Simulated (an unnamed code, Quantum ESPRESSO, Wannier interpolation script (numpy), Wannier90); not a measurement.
# Berry curvature and Hall response of TiAg, part 2 of 3

How large a transverse current does the Berry curvature of TiAg drive, and how does it follow the filling?

Quantum ESPRESSO and Wannier90; PBEsol, plane waves, spinors with spin–orbit coupling; Wannier interpolation.

So far. Step 2 (SCF on spinors): The run ends ferromagnetic, in the typed pattern.

## (7) Check of the interpolation

Level of this step: PBEsol plane-wave DFT on spinors with spin-orbit coupling, PseudoDojo norm-conserving fully relativistic potentials; Wannier interpolation (Wannier90).

Before any sum the model is held against the path.

The input, w.win:

```
(the same file with)
geninterp = true
```

Launch:

```
$ OMP_NUM_THREADS=1 postw90.x w > geninterp.out
```

The program printed:

```text
[excerpt: banners, tables of k-points and intermediate centres left out]
                                    SYSTEM
                                    ------
                              Lattice Vectors (Ang)
                    a_1     2.902000   0.000000   0.000000
                    a_2     0.000000   2.902000   0.000000
                    a_3     0.000000   0.000000   4.077000
                   Unit Cell Volume:      34.33488  (Ang^3)
                        Reciprocal-Space Vectors (Ang^-1)
                    b_1     2.165122   0.000000   0.000000
                    b_2     0.000000   2.165122   0.000000
                    b_3     0.000000   0.000000   1.541130
 *----------------------------------------------------------------------------*
 |   Site       Fractional Coordinate          Cartesian Coordinate (Ang)     |
 +----------------------------------------------------------------------------+
 | ti   1   0.50000   0.50000   0.50000   |    1.45100   1.45100   2.03850    |
 | ag   1   0.00000   0.00000   0.00000   |    0.00000   0.00000   0.00000    |
 *----------------------------------------------------------------------------*
 *-------------------------------- POSTW90 -----------------------------------*
 |  Number of Wannier Functions               :                36             |
 |  Number of electrons per state             :                 1             |
 |  Scissor shift applied to conduction bands :             0.000             |
 |  Number of valence bands                   :       not defined             |
 |  Fermi energy (eV)                         :             0.000             |
 |  Output verbosity (1=low, 5=high)          :                 1             |
 |  Timing Level (1=low, 5=high)              :                 1             |
[... cut ...]
 *----------------------------------------------------------------------------*
 *----------------------------------------------------------------------------*
 *------------------------Generic Band Interpolation--------------------------*
 |  Compute Properties at given k-points      :                 T             |
 |  Calculate band gradients                  :                 F             |
 |  Write data into a single file             :                 T             |
 *----------------------------------------------------------------------------*
 *---------------------------------- K-MESH ----------------------------------*
 +----------------------------------------------------------------------------+
 |                    Distance to Nearest-Neighbour Shells                    |
 |                    ------------------------------------                    |
 |          Shell             Distance (Ang^-1)          Multiplicity         |
 |          -----             -----------------          ------------         |
 +----------------------------------------------------------------------------+
 | The b-vectors are chosen automatically                                     |
 | The following shells are used:                       1,  2                 |
 +----------------------------------------------------------------------------+
 |                        Shell   # Nearest-Neighbours                        |
 |                        -----   --------------------                        |
 |                          1               2                                 |
 |                          2               4                                 |
 +----------------------------------------------------------------------------+
 | Completeness relation is fully satisfied [Eq. (B1), PRB 56, 12847 (1997)]  |
 +----------------------------------------------------------------------------+
 |                  b_k Vectors (Ang^-1) and Weights (Ang^2)                  |
 |                  ----------------------------------------                  |
 |            No.         b_k(x)      b_k(y)      b_k(z)        w_b           |
 |            ---        --------------------------------     --------        |
 +----------------------------------------------------------------------------+
 |                           b_k Directions (Ang^-1)                          |
 |                           -----------------------                          |
 |            No.           x           y           z                         |
 |            ---        --------------------------------                     |
 +----------------------------------------------------------------------------+
 Reading restart information from file w.chk :
 written on   at 21:00:02 ... done
 *---------------------------------------------------------------------------*
 |                      Generic Band Interpolation routines                  |
 *---------------------------------------------------------------------------*
 |                                All done.                                  |
 *---------------------------------------------------------------------------*
 *===========================================================================*
 *===========================================================================*
 All done: postw90 exiting
```

Wannier model against the run's bands. The electronic bands at the labelled points (eV, zero at the Fermi level; # counts the bands kept):

```tsv
point	#12	#13	#14	#15	#16	#17	#18	#19
Γ	-3.75	-1.07	-0.38	0.17	0.30	1.83	2.01	2.05
halfway	-4.08	-0.85	-0.25	0.07	0.20	0.21	0.85	1.81
X	-2.53	-1.06	-0.75	-0.64	-0.62	-0.45	0.19	1.19
halfway	-0.97	-0.73	-0.67	0.19	0.57	0.63	1.45	1.48
M	-0.61	1.20	1.24	1.58	1.68	1.69	1.72	1.92
halfway	-3.89	0.03	0.14	0.33	0.59	0.90	1.10	1.17
Γ	-3.75	-1.07	-0.38	0.17	0.30	1.83	2.01	2.05
halfway	-3.74	-1.64	-1.23	-1.21	0.02	0.88	1.44	1.68
Z	-3.86	-3.75	-3.72	-1.38	-0.12	0.50	1.17	1.39
halfway	-3.73	-2.64	-2.15	-0.68	0.49	1.07	1.15	1.50
R	-1.19	-0.69	-0.47	-0.28	-0.07	0.31	0.36	1.61
```

The same for DFT:

```tsv
point	#12	#13	#14	#15	#16	#17	#18	#19
Γ	-3.75	-1.07	-0.38	0.17	0.30	1.83	2.01	2.05
X	-2.61	-1.06	-0.76	-0.71	-0.60	-0.51	0.19	1.19
M	-0.59	1.21	1.24	1.56	1.60	1.69	1.72	1.76
Γ	-3.75	-1.07	-0.38	0.17	0.30	1.83	2.01	2.05
Z	-3.86	-3.75	-3.72	-1.38	-0.12	0.50	1.17	1.39
R	-1.19	-0.69	-0.53	-0.35	-0.11	0.29	0.36	1.61
```

This step gave:

```
miss along the path near the Fermi energy, r.m.s.  : 0.0151 eV
miss along the path near the Fermi energy, largest : 0.0656 eV
```

## (8) Hall conductivity by postw90

postw90 sums the same curvature point by point at zero temperature, here on a coarse mesh as a check of size and sign.

The input, w.win:

```
(the same file with)
berry = true
berry_task = ahc
berry_kmesh = 15 15 12
berry_curv_adpt_kmesh = 5
berry_curv_adpt_kmesh_thresh = 200
fermi_energy_min = 14.4752
fermi_energy_max = 16.4752
fermi_energy_step = 0.1
```

Launch:

```
$ OMP_NUM_THREADS=1 mpirun -n 2 postw90.x w > ahc.out
```

The program printed:

```text
[excerpt: banners, tables of k-points and intermediate centres left out]
                                    SYSTEM
                                    ------
                              Lattice Vectors (Ang)
                    a_1     2.902000   0.000000   0.000000
                    a_2     0.000000   2.902000   0.000000
                    a_3     0.000000   0.000000   4.077000
                   Unit Cell Volume:      34.33488  (Ang^3)
                        Reciprocal-Space Vectors (Ang^-1)
                    b_1     2.165122   0.000000   0.000000
                    b_2     0.000000   2.165122   0.000000
                    b_3     0.000000   0.000000   1.541130
 *----------------------------------------------------------------------------*
 |   Site       Fractional Coordinate          Cartesian Coordinate (Ang)     |
 +----------------------------------------------------------------------------+
 | ti   1   0.50000   0.50000   0.50000   |    1.45100   1.45100   2.03850    |
 | ag   1   0.00000   0.00000   0.00000   |    0.00000   0.00000   0.00000    |
 *----------------------------------------------------------------------------*
 *-------------------------------- POSTW90 -----------------------------------*
 |  Number of Wannier Functions               :                36             |
 |  Number of electrons per state             :                 1             |
 |  Scissor shift applied to conduction bands :             0.000             |
 |  Number of valence bands                   :       not defined             |
 |  Fermi energy     :      21 steps from   14.475 to   16.475 eV             |
 |  Output verbosity (1=low, 5=high)          :                 1             |
 |  Timing Level (1=low, 5=high)              :                 1             |
[... cut ...]
 ==========    -0.0000    -0.0000    28.9396
 Fermi energy (ev):   15.4752
  Points triggering refinement:    0( 0.00%)
 AHC (S/cm)       x          y          z
 ==========    -0.0000     0.0000     9.9675
 Fermi energy (ev):   15.5752
  Points triggering refinement:    0( 0.00%)
 AHC (S/cm)       x          y          z
 ==========     0.0000     0.0000    44.3761
 Fermi energy (ev):   15.6752
  Points triggering refinement:    0( 0.00%)
 AHC (S/cm)       x          y          z
 ==========     0.0000    -0.0000  -173.8484
 Fermi energy (ev):   15.7752
  Points triggering refinement:    0( 0.00%)
 AHC (S/cm)       x          y          z
 ==========     0.0000    -0.0000  -155.0825
 Fermi energy (ev):   15.8752
  Points triggering refinement:    0( 0.00%)
 AHC (S/cm)       x          y          z
 ==========    -0.0000     0.0000    58.4951
 Fermi energy (ev):   15.9752
  Points triggering refinement:    0( 0.00%)
 AHC (S/cm)       x          y          z
 ==========     0.0000    -0.0000    83.5607
 Fermi energy (ev):   16.0752
  Points triggering refinement:    0( 0.00%)
 AHC (S/cm)       x          y          z
 ==========    -0.0000     0.0000    57.7774
 Fermi energy (ev):   16.1752
  Points triggering refinement:    0( 0.00%)
 AHC (S/cm)       x          y          z
 ==========    -0.0000    -0.0000   211.8542
 Fermi energy (ev):   16.2752
  Points triggering refinement:    0( 0.00%)
 AHC (S/cm)       x          y          z
 ==========     0.0000     0.0000   725.9870
 Fermi energy (ev):   16.3752
  Points triggering refinement:    0( 0.00%)
 AHC (S/cm)       x          y          z
 ==========     0.0000     0.0000   -85.1532
 Fermi energy (ev):   16.4752
  Points triggering refinement:    0( 0.00%)
 AHC (S/cm)       x          y          z
 ==========    -0.0000     0.0000  -251.2411
 *===========================================================================*
 *===========================================================================*
 All done: postw90 exiting
```

Hardware: 2 MPI ranks.

T = 0 K, mesh [15, 15, 12]. The anomalous Hall conductivity, xy by shift of the Fermi energy, zero at the Fermi energy typed for the model:

```tsv
shift of the Fermi energy (eV)	anomalous Hall conductivity, xy (S/cm)
-1.000	-21.8
-0.900	-15.1
-0.800	36.2
-0.700	72.6
-0.600	45.1
-0.500	162
-0.400	179
-0.300	160
-0.200	-663
-0.100	28.9
0.000	10
0.100	44.4
0.200	-174
0.300	-155
0.400	58.5
0.500	83.6
0.600	57.8
0.700	212
0.800	726
0.900	-85.2
1.000	-251
```

The scan is centred on the Fermi energy typed for the model. At zero temperature and on this coarse mesh it is a rough check: at zero shift it gives (0, 0, 10) S/cm, and the dense sum at 300 K, made further on, gives (0, 0, 3) at a Fermi energy moved by +63 meV.

(Part 2 of 3 ends here.)

[Logs and program files are shortened in this print: banners, set-up blocks, solver, clock and traceback lines can be left out without a mark of their own.]

[Logs are printed without paths, hosts, clocks, repeated set-up lines and the standing remarks that a program may print on its own settings, such as how far it seeks lower states.]

[Hosts, paths, dates, database ids (printed as entryN), source tags and the programs' standing remarks are cut or masked in the printed files.]

[Where a cell is said to come from a database of computed structures, the database is the Materials Project.]

[Lattice constants of own cells that a recipe calls measured were typed without a cited source.]

[This study's Quantum ESPRESSO runs used version 7.5.]
